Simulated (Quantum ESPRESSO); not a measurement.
# ZnCr2Se4: which magnetic order is lowest, part 2 of 2

Aim: find out which collinear order of ZnCr2Se4 costs least.

Quantum ESPRESSO 7.5; PBE with U = 3.5 eV on Cr d (ortho-atomic projectors); plane waves with GBRV 1.5 PBE potentials, no spin-orbit coupling.

So far, absolute magnetization (μB): step 2 (start 1: ferro ++++) 15.6.

## Step 3: Run 2 (antiferro ++−−)

File pw.in:

```
&CONTROL
  calculation = 'scf'
  prefix = 'pwscf'
  outdir = './tmp'
  pseudo_dir = './pseudo'
  disk_io = 'nowf'
  tprnfor = .true.
  tstress = .true.
/
&SYSTEM
  ibrav = 0
  celldm(1) = 8
  nat = 14
  ntyp = 4
  ecutwfc = 40
  ecutrho = 280
  nbnd = 91
  occupations = 'smearing'
  smearing = 'fd'
  degauss = 0.00367493
  nspin = 2
  starting_magnetization(1) = 0
  starting_magnetization(2) = 0.2143
  starting_magnetization(3) = -0.2143
  starting_magnetization(4) = 0
/
&ELECTRONS
  conv_thr = 2.8d-08
  electron_maxstep = 150
  mixing_beta = 0.3
/
ATOMIC_SPECIES
Zn     65.3800 zn_pbe_v1.uspp.F.UPF
Cr1    51.9961 cr_pbe_v1.5.uspp.F.UPF
Cr2    51.9961 cr_pbe_v1.5.uspp.F.UPF
Se     78.9710 se_pbe_v1.uspp.F.UPF
CELL_PARAMETERS alat
   0.0000000000000    1.2330462963183    1.2330462963183
   1.2330462963183    0.0000000000000    1.2330462963183
   1.2330462963183    1.2330462963183    0.0000000000000
ATOMIC_POSITIONS crystal
Zn      0.0000000000    0.0000000000    0.0000000000
Zn      0.2500000000    0.2500000000    0.2500000000
Cr1     0.6250000000    0.6250000000    0.6250000000
Cr1     0.1250000000    0.6250000000    0.6250000000
Cr2     0.6250000000    0.6250000000    0.1250000000
Cr2     0.6250000000    0.1250000000    0.6250000000
Se      0.3849000000    0.3849000000    0.3849000000
Se      0.4047000000    0.8651000000    0.8651000000
Se      0.3849000000    0.3849000000    0.8453000000
Se      0.8651000000    0.4047000000    0.8651000000
Se      0.8453000000    0.3849000000    0.3849000000
Se      0.8651000000    0.8651000000    0.8651000000
Se      0.3849000000    0.8453000000    0.3849000000
Se      0.8651000000    0.8651000000    0.4047000000
K_POINTS automatic
6 6 6 0 0 0
HUBBARD {ortho-atomic}
U Cr1-3d 3.5000
U Cr2-3d 3.5000
```

Launch:

```
> OMP_NUM_THREADS=1 mpirun -n 4 pw.x -nk 4 -in pw.in > pw.out
```

Log:

```text
[banner, memory and clock lines left out]
Program PWSCF v.7.5 starts

     Message from routine setup:
     using ibrav=0 with symmetry is DISCOURAGED, use correct ibrav instead

     bravais-lattice index     =            0
     lattice parameter (alat)  =       8.0000  a.u.
     unit-cell volume          =    1919.7210 (a.u.)^3
     number of atoms/cell      =           14
     number of atomic types    =            4
     number of electrons       =       144.00
     number of Kohn-Sham states=           91
     kinetic-energy cutoff     =      40.0000  Ry
     charge density cutoff     =     280.0000  Ry
     scf convergence threshold =      2.8E-08
     mixing beta               =       0.3000
     number of iterations used =            8  plain     mixing
     Exchange-correlation= SLA  PW   PBE  PBE
                           (   1   4   3   4   0   0   0)
     Hubbard projectors: ortho-atomic
     Hubbard parameters of DFT+U (Dudarev formulation) in eV:
     U(Cr1-3d) =  3.5000
     U(Cr2-3d) =  3.5000

     Internal variables: lda_plus_u =T, lda_plus_u_kind = 0

     Internal variables: orbital_resolved =F, hub_pot_fix =F, apply_U = F

     celldm(1)=   8.000000  celldm(2)=   0.000000  celldm(3)=   0.000000
     celldm(4)=   0.000000  celldm(5)=   0.000000  celldm(6)=   0.000000

     crystal axes: (cart. coord. in units of alat)
               a(1) = (   0.000000   1.233046   1.233046 )
               a(2) = (   1.233046   0.000000   1.233046 )
               a(3) = (   1.233046   1.233046   0.000000 )

     reciprocal axes: (cart. coord. in units 2 pi/alat)
               b(1) = ( -0.405500  0.405500  0.405500 )
               b(2) = (  0.405500 -0.405500  0.405500 )
               b(3) = (  0.405500  0.405500 -0.405500 )

     PseudoPot. # 1 for Zn read from file:
     zn_pbe_v1.uspp.F.UPF
     Pseudo is Ultrasoft, Zval = 20.0

     PseudoPot. # 2 for Cr read from file:
     cr_pbe_v1.5.uspp.F.UPF
     Pseudo is Ultrasoft + core correction, Zval = 14.0

     PseudoPot. # 3 for Cr read from file:
     cr_pbe_v1.5.uspp.F.UPF
     Pseudo is Ultrasoft + core correction, Zval = 14.0

     PseudoPot. # 4 for Se read from file:
     se_pbe_v1.uspp.F.UPF
     Pseudo is Ultrasoft + core correction, Zval =  6.0

     atomic species   valence    mass     pseudopotential
     Zn               20.00    65.38000     Zn( 1.00)
     Cr1              14.00    51.99610     Cr( 1.00)
     Cr2              14.00    51.99610     Cr( 1.00)
     Se                6.00    78.97100     Se( 1.00)

     Starting magnetic structure
     atomic species   magnetization
     Zn              0.000
     Cr1             0.214
     Cr2            -0.214
     Se              0.000

      8 Sym. Ops., with inversion, found ( 4 have fractional translation)

   Cartesian axes

     site n.     atom                  positions (alat units)
         1        Zn     tau(   1) = (   0.0000000   0.0000000   0.0000000  )
         2        Zn     tau(   2) = (   0.6165231   0.6165231   0.6165231  )
         3        Cr1    tau(   3) = (   1.5413079   1.5413079   1.5413079  )
         4        Cr1    tau(   4) = (   1.5413079   0.9247847   0.9247847  )
         5        Cr2    tau(   5) = (   0.9247847   0.9247847   1.5413079  )
         6        Cr2    tau(   6) = (   0.9247847   1.5413079   0.9247847  )
         7        Se     tau(   7) = (   0.9491990   0.9491990   0.9491990  )
         8        Se     tau(   8) = (   2.1334167   1.5657222   1.5657222  )
         9        Se     tau(   9) = (   1.5168936   1.5168936   0.9491990  )
        10        Se     tau(  10) = (   1.5657222   2.1334167   1.5657222  )
        11        Se     tau(  11) = (   0.9491990   1.5168936   1.5168936  )
        12        Se     tau(  12) = (   2.1334167   2.1334167   2.1334167  )
        13        Se     tau(  13) = (   1.5168936   0.9491990   1.5168936  )
        14        Se     tau(  14) = (   1.5657222   1.5657222   2.1334167  )

     number of k points=    46  Fermi-Dirac smearing, width (Ry)=  0.0037
                       cart. coord. in units 2pi/alat
        k(    1) = (   0.0000000   0.0000000   0.0000000), wk =   0.0046296
        k(    2) = (   0.0675833   0.0675833  -0.0675833), wk =   0.0185185
        k(    3) = (   0.1351666   0.1351666  -0.1351666), wk =   0.0185185
        k(    4) = (  -0.2027499  -0.2027499   0.2027499), wk =   0.0092593
        k(    5) = (   0.1351666   0.0000000  -0.0000000), wk =   0.0092593
        [... 41 further k-points ...]

     Dense  grid:   151861 G-vectors     FFT dimensions: (  80,  80,  80)

     Smooth grid:    65547 G-vectors     FFT dimensions: (  60,  60,  60)

     Check: negative core charge=   -0.000002
     Generating pointlists ...
     new r_m :   0.2377 (alat units)  1.9015 (a.u.) for type    1
     new r_m :   0.2447 (alat units)  1.9573 (a.u.) for type    2
     new r_m :   0.2447 (alat units)  1.9573 (a.u.) for type    3
     new r_m :   0.2377 (alat units)  1.9015 (a.u.) for type    4

     Initial potential from superposition of free atoms

     starting charge     139.9991, renormalised to     144.0000

     negative rho (up, down):  2.467E-03 2.467E-03

     STARTING HUBBARD OCCUPATIONS:

[...]
------------------------ ATOM    4 ------------------------
     Tr[ns(  4)] (up, down, total) =   4.90606  3.18695  8.09301
     Atomic magnetic moment for atom   4 =   1.71911
     [... lines left out ...]
     ------------------------ ATOM    5 ------------------------
     Tr[ns(  5)] (up, down, total) =   3.18622  4.90612  8.09234
     Atomic magnetic moment for atom   5 =  -1.71991
     [... lines left out ...]
     ------------------------ ATOM    6 ------------------------
     Tr[ns(  6)] (up, down, total) =   3.18622  4.90612  8.09234
     Atomic magnetic moment for atom   6 =  -1.71991
     [... lines left out ...]
     Number of occupied Hubbard levels =   32.3707

     negative rho (up, down):  1.244E-03 1.243E-03

     total energy              =   -1862.92208995 Ry
     estimated scf accuracy    <     251.62991232 Ry

     total magnetization       =     0.00 Bohr mag/cell
     absolute magnetization    =     8.44 Bohr mag/cell

     iteration #  2     ecut=    40.00 Ry     beta= 0.30
     Davidson diagonalization with overlap
     ethr =  1.00E-02,  avg # of iterations =  4.6

     negative rho (up, down):  1.905E-03 1.904E-03

     total energy              =   -1965.90278449 Ry
     estimated scf accuracy    <     291.18832691 Ry

     total magnetization       =    -0.00 Bohr mag/cell
     absolute magnetization    =     0.62 Bohr mag/cell

     [... further iterations left out ...]

     iteration # 19     ecut=    40.00 Ry     beta= 0.30
     Davidson diagonalization with overlap
     ethr =  1.25E-10,  avg # of iterations =  3.0

     negative rho (up, down):  9.310E-03 9.310E-03

     total energy              =   -1973.93722830 Ry
     estimated scf accuracy    <       0.00000004 Ry

     total magnetization       =     0.00 Bohr mag/cell
     absolute magnetization    =    14.80 Bohr mag/cell

     iteration # 20     ecut=    40.00 Ry     beta= 0.30
     Davidson diagonalization with overlap
     ethr =  2.86E-11,  avg # of iterations =  3.7

     negative rho (up, down):  9.310E-03 9.310E-03

     Magnetic moment per site  (integrated on atomic sphere of radius R)
     atom   1 (R=0.238)  charge= 18.3078  magn= -0.0000
     atom   2 (R=0.238)  charge= 18.3078  magn= -0.0000
     atom   3 (R=0.245)  charge= 12.0901  magn=  3.0269
     atom   4 (R=0.245)  charge= 12.0901  magn=  3.0269
     atom   5 (R=0.245)  charge= 12.0902  magn= -3.0269
     atom   6 (R=0.245)  charge= 12.0902  magn= -3.0269
     atom   7 (R=0.238)  charge=  3.6340  magn=  0.0442
     atom   8 (R=0.238)  charge=  3.6340  magn=  0.0442
     atom   9 (R=0.238)  charge=  3.6340  magn= -0.0443
     atom  10 (R=0.238)  charge=  3.6340  magn= -0.0443
     atom  11 (R=0.238)  charge=  3.6340  magn=  0.0442
     atom  12 (R=0.238)  charge=  3.6340  magn=  0.0442
     atom  13 (R=0.238)  charge=  3.6340  magn= -0.0443
     atom  14 (R=0.238)  charge=  3.6340  magn= -0.0443

     End of self-consistent calculation

     =================== HUBBARD OCCUPATIONS ===================
     ------------------------ ATOM    3 ------------------------
     Tr[ns(  3)] (up, down, total) =   3.90261  0.52276  4.42537
     Atomic magnetic moment for atom   3 =   3.37985
     [... lines left out ...]
     ------------------------ ATOM    4 ------------------------
     Tr[ns(  4)] (up, down, total) =   3.90261  0.52276  4.42537
     Atomic magnetic moment for atom   4 =   3.37985
     [... lines left out ...]
     ------------------------ ATOM    5 ------------------------
     Tr[ns(  5)] (up, down, total) =   0.52278  3.90260  4.42538
     Atomic magnetic moment for atom   5 =  -3.37981
     [... lines left out ...]
     ------------------------ ATOM    6 ------------------------
     Tr[ns(  6)] (up, down, total) =   0.52278  3.90260  4.42538
     Atomic magnetic moment for atom   6 =  -3.37981
     [... lines left out ...]
     Number of occupied Hubbard levels =   17.7015

     [... lines left out ...]
     the Fermi energy is     8.6624 ev

!    total energy              =   -1973.93722839 Ry
     estimated scf accuracy    <       0.00000002 Ry
     smearing contrib. (-TS)   =      -0.00001163 Ry
     internal energy E=F+TS    =   -1973.93721676 Ry

     The total energy is F=E-TS. E is the sum of the following terms:
     one-electron contribution =   -1401.99855958 Ry
     hartree contribution      =     748.71423673 Ry
     xc contribution           =    -412.98398064 Ry
     ewald contribution        =    -908.17955328 Ry
     Hubbard energy            =       0.51064002 Ry

     total magnetization       =    -0.00 Bohr mag/cell
     absolute magnetization    =    14.80 Bohr mag/cell

     convergence has been achieved in  20 iterations

     negative rho (up, down):  9.310E-03 9.310E-03

     Forces acting on atoms (cartesian axes, Ry/au):

     atom    1 type  1   force =    -0.00000069    0.00000000   -0.00000000
     atom    2 type  1   force =     0.00000069   -0.00000000    0.00000000
     atom    3 type  2   force =     0.00000000    0.00000000   -0.00000000
     atom    4 type  2   force =     0.00000000    0.00000000   -0.00000000
     atom    5 type  3   force =    -0.00000000   -0.00000000   -0.00000000
     atom    6 type  3   force =     0.00000000   -0.00000000    0.00000000
     atom    7 type  4   force =    -0.01190418   -0.01073537   -0.01073537
     atom    8 type  4   force =     0.01190418   -0.01073537   -0.01073537
     atom    9 type  4   force =     0.01190349    0.01073648   -0.01073648
     atom   10 type  4   force =    -0.01190349    0.01073648   -0.01073648
     atom   11 type  4   force =    -0.01190418    0.01073537    0.01073537
     atom   12 type  4   force =     0.01190418    0.01073537    0.01073537
     atom   13 type  4   force =     0.01190349   -0.01073648    0.01073648
     atom   14 type  4   force =    -0.01190349   -0.01073648    0.01073648

     Total force =     0.054569     Total SCF correction =     0.000062

     Computing stress (Cartesian axis) and pressure

     negative rho (up, down):  9.310E-03 9.310E-03
          total   stress  (Ry/bohr**3)                   (kbar)     P=       62.92
   0.00043993   0.00000000  -0.00000000           64.72        0.00       -0.00
   0.00000000   0.00042160   0.00000001            0.00       62.02        0.00
  -0.00000000   0.00000001   0.00042160           -0.00        0.00       62.02
```

Wall time 25 min (4 MPI ranks of Intel Xeon at 2.70GHz, shared host); peak memory 2.6 GiB; 1.7 h of CPU time.

Spin moment in the atom's sphere by atom:

```tsv
atom	spin moment in the atom's sphere (μB)
Zn1	0.00
Zn2	0.00
Cr3	3.03
Cr4	3.03
Cr5	-3.03
Cr6	-3.03
Se7	0.04
Se8	0.04
Se9	-0.04
Se10	-0.04
Se11	0.04
Se12	0.04
Se13	-0.04
Se14	-0.04
```

Numbers from this step:

```yaml
smearing_term_ts: 1.58e-4 eV
pressure: 6.292 GPa
magnetization: 0 μB
absolute_magnetization: 14.80 μB
final_state: antiferromagnetic
```

Spin density in the ac plane at fractional y = 0.385, with atoms of Se within 0.2 Å of it.

Ten even steps from '0' (-4.14 × 1e-2 e/Å³) to '9' (4.28 × 1e-2 e/Å³), each cell a mean:
```
444434664334443368743
244421354123443125531
134430132202444102130
135542032302455311341
345765335533467643354
456787545654568765445
556787655555567876555
555666654434456666555
455555554333345555555
444443334432344433444
444443124543345521244
555554345775456754345
555555558797556987755
655555656698545797656
555555555577533577555
555445555555432245554
444444444444421124444
444555544444432223444
444555554444443334444
444455554444444555444
444445664444444578644
```
Columns run along a (7.4 Å), rows up along c (7.4 Å). Atoms in or near the plane, at fractional coordinates: Se at (0.38, 0.38), Se at (0.38, 0.85), Se at (0.87, 0.87), Se at (0.85, 0.38).

Valence density in the ac plane at fractional y = 0.385, with atoms of Se within 0.2 Å of it. It is the smooth field of the valence electrons, not physical close to the nuclei.

Ten steps, logarithmic in the rise over the least value, from '0' (0.0 e/Å³) to '9' (2.2 e/Å³), each cell a mean:
```
311357777642125677775
532357767764224676677
643357779675324677967
753346779676433577767
754335676677533457777
654333567776543345666
443333445665443333445
222334444444434433222
011345554333344554321
001356766433345676541
101357777653346777764
321357756764346766676
533357779676445769977
654446777576544677767
655555677777544567777
655676567776543356777
545677545555433334555
334566543333333333333
112455543111123443321
001345553200124555431
101356665310024677653
```
Columns run along a (7.4 Å), rows up along c (7.4 Å). Atoms in or near the plane, at fractional coordinates: Se at (0.38, 0.38), Se at (0.38, 0.85), Se at (0.87, 0.87), Se at (0.85, 0.38).

## Step 4: Run 3, typed as ferri +++−

Edit pw.in of step 3 so:

```diff
@@ -16,3 +16,3 @@
   ecutrho = 280
-  nbnd = 91
+  nbnd = 94
   occupations = 'smearing'
@@ -45,3 +45,3 @@
 Cr1     0.1250000000    0.6250000000    0.6250000000
-Cr2     0.6250000000    0.6250000000    0.1250000000
+Cr1     0.6250000000    0.6250000000    0.1250000000
 Cr2     0.6250000000    0.1250000000    0.6250000000
```

Log:

```text
     [... lines left out ...]
Program PWSCF v.7.5 starts
     [... lines left out ...]
     number of atoms/cell      =           14
     [... lines left out ...]
     number of electrons       =       144.00
     number of Kohn-Sham states=           94
     kinetic-energy cutoff     =      40.0000  Ry
     charge density cutoff     =     280.0000  Ry
     scf convergence threshold =      2.8E-08
     [... lines left out ...]
     12 Sym. Ops., with inversion, found ( 6 have fractional translation)
     [... lines left out ...]
     number of k points=    32  Fermi-Dirac smearing, width (Ry)=  0.0037
     [... lines left out ...]
     iteration # 20     ecut=    40.00 Ry     beta= 0.30
     [... lines left out ...]
     Magnetic moment per site  (integrated on atomic sphere of radius R)
     atom   1 (R=0.238)  charge= 18.3075  magn= -0.0018
     atom   2 (R=0.238)  charge= 18.3075  magn= -0.0018
     atom   3 (R=0.245)  charge= 12.0917  magn=  3.0523
     atom   4 (R=0.245)  charge= 12.0917  magn=  3.0523
     atom   5 (R=0.245)  charge= 12.0917  magn=  3.0523
     atom   6 (R=0.245)  charge= 12.0880  magn= -3.0008
     atom   7 (R=0.238)  charge=  3.6340  magn= -0.0501
     atom   8 (R=0.238)  charge=  3.6340  magn= -0.0501
     atom   9 (R=0.238)  charge=  3.6340  magn= -0.0501
     atom  10 (R=0.238)  charge=  3.6333  magn= -0.1377
     atom  11 (R=0.238)  charge=  3.6340  magn= -0.0501
     atom  12 (R=0.238)  charge=  3.6340  magn= -0.0501
     atom  13 (R=0.238)  charge=  3.6333  magn= -0.1377
     atom  14 (R=0.238)  charge=  3.6340  magn= -0.0501
     [... lines left out ...]
     Tr[ns(  3)] (up, down, total) =   3.91386  0.51325  4.42711
     [... lines left out ...]
     Tr[ns(  4)] (up, down, total) =   3.91386  0.51325  4.42711
     [... lines left out ...]
     Tr[ns(  5)] (up, down, total) =   3.91386  0.51325  4.42711
     [... lines left out ...]
     Tr[ns(  6)] (up, down, total) =   0.53224  3.89026  4.42250
     [... lines left out ...]
     the Fermi energy is     8.6661 ev
!    total energy              =   -1973.94110864 Ry
     estimated scf accuracy    <       0.00000001 Ry
     smearing contrib. (-TS)   =      -0.00001522 Ry
     [... lines left out ...]
     total magnetization       =     6.00 Bohr mag/cell
     absolute magnetization    =    15.00 Bohr mag/cell
     convergence has been achieved in  20 iterations
     [... lines left out ...]
     Total force =     0.052044     Total SCF correction =     0.000035
     [... lines left out ...]
          total   stress  (Ry/bohr**3)                   (kbar)     P=       62.35
     [... lines left out ...]
```

Run time: 17 min. Hardware: 4 MPI ranks; peak memory 2.2 GiB; 67 min of CPU time.

Spin moment in the atom's sphere by atom:

```tsv
atom	spin moment in the atom's sphere (μB)
Zn1	0.00
Zn2	0.00
Cr3	3.05
Cr4	3.05
Cr5	3.05
Cr6	-3.00
Se7	-0.05
Se8	-0.05
Se9	-0.05
Se10	-0.14
Se11	-0.05
Se12	-0.05
Se13	-0.14
Se14	-0.05
```

Numbers from this step:

```yaml
smearing_term_ts: 2.07e-4 eV
pressure: 6.235 GPa
magnetization: 6 μB
absolute_magnetization: 14.99 μB
final_state: ferrimagnetic
```

## Step 5: Energies of the orders

An order is kept where moments of 0.15 μB or more survive with the typed signs; meshes match where a doubled cell samples the same k points as the first cell.

Ferrimagnetic means that a moment over 0.15 μB on a transition or rare-earth metal, induced ones included, opposes the net moment. Orders:

```tsv
start	final state	typed order kept	energy over the lowest (meV a seeded atom)	largest site moment (μB)	net moment (μB a cell of the first run)	mesh matched	CPU time (s)
ferro ++++	ferromagnetic	yes	0	3.078	12	yes	2216
antiferro ++--	antiferromagnetic	yes	53.01	3.027	0	yes	5991
ferri +++-	ferrimagnetic	yes	39.81	3.052	6	yes	4018
```

## Step 6: Occupations of the corrected shells in the lowest state

Occupations of the Hubbard shells:

```tsv
block	type	shell	spin	electrons	occupation numbers
3	Cr	3d	up	3.924	0.497 0.497 0.971 0.979 0.979
3	Cr	3d	down	0.5034	0.032 0.034 0.034 0.201 0.201
4	Cr	3d	up	3.924	0.497 0.497 0.971 0.979 0.979
4	Cr	3d	down	0.5034	0.032 0.034 0.034 0.201 0.201
5	Cr	3d	up	3.924	0.497 0.497 0.971 0.979 0.979
5	Cr	3d	down	0.5034	0.032 0.034 0.034 0.201 0.201
6	Cr	3d	up	3.924	0.497 0.497 0.971 0.979 0.979
6	Cr	3d	down	0.5034	0.032 0.034 0.034 0.201 0.201
```

## Step 7: What came out

* lowest state found: ferromagnetic (from ferro ++++)
* largest site moment: 3.08 μB
* next state with moments: ferrimagnetic, 39.8 meV a seeded atom higher

This is the lowest of 3 collinear or spinless starts, no proof of the ground state.

[Logs and program files are shortened in this print: banners, set-up blocks, solver, clock and traceback lines can be left out without a mark of their own.]

[Logs are printed without paths, hosts, clocks, repeated set-up lines and the standing remarks that a program may print on its own settings, such as how far it seeks lower states.]

[Hosts, paths, dates, database ids (printed as entryN), source tags and the programs' standing remarks are cut or masked in the printed files.]

[Where a cell is said to come from a database of computed structures, the database is the Materials Project.]
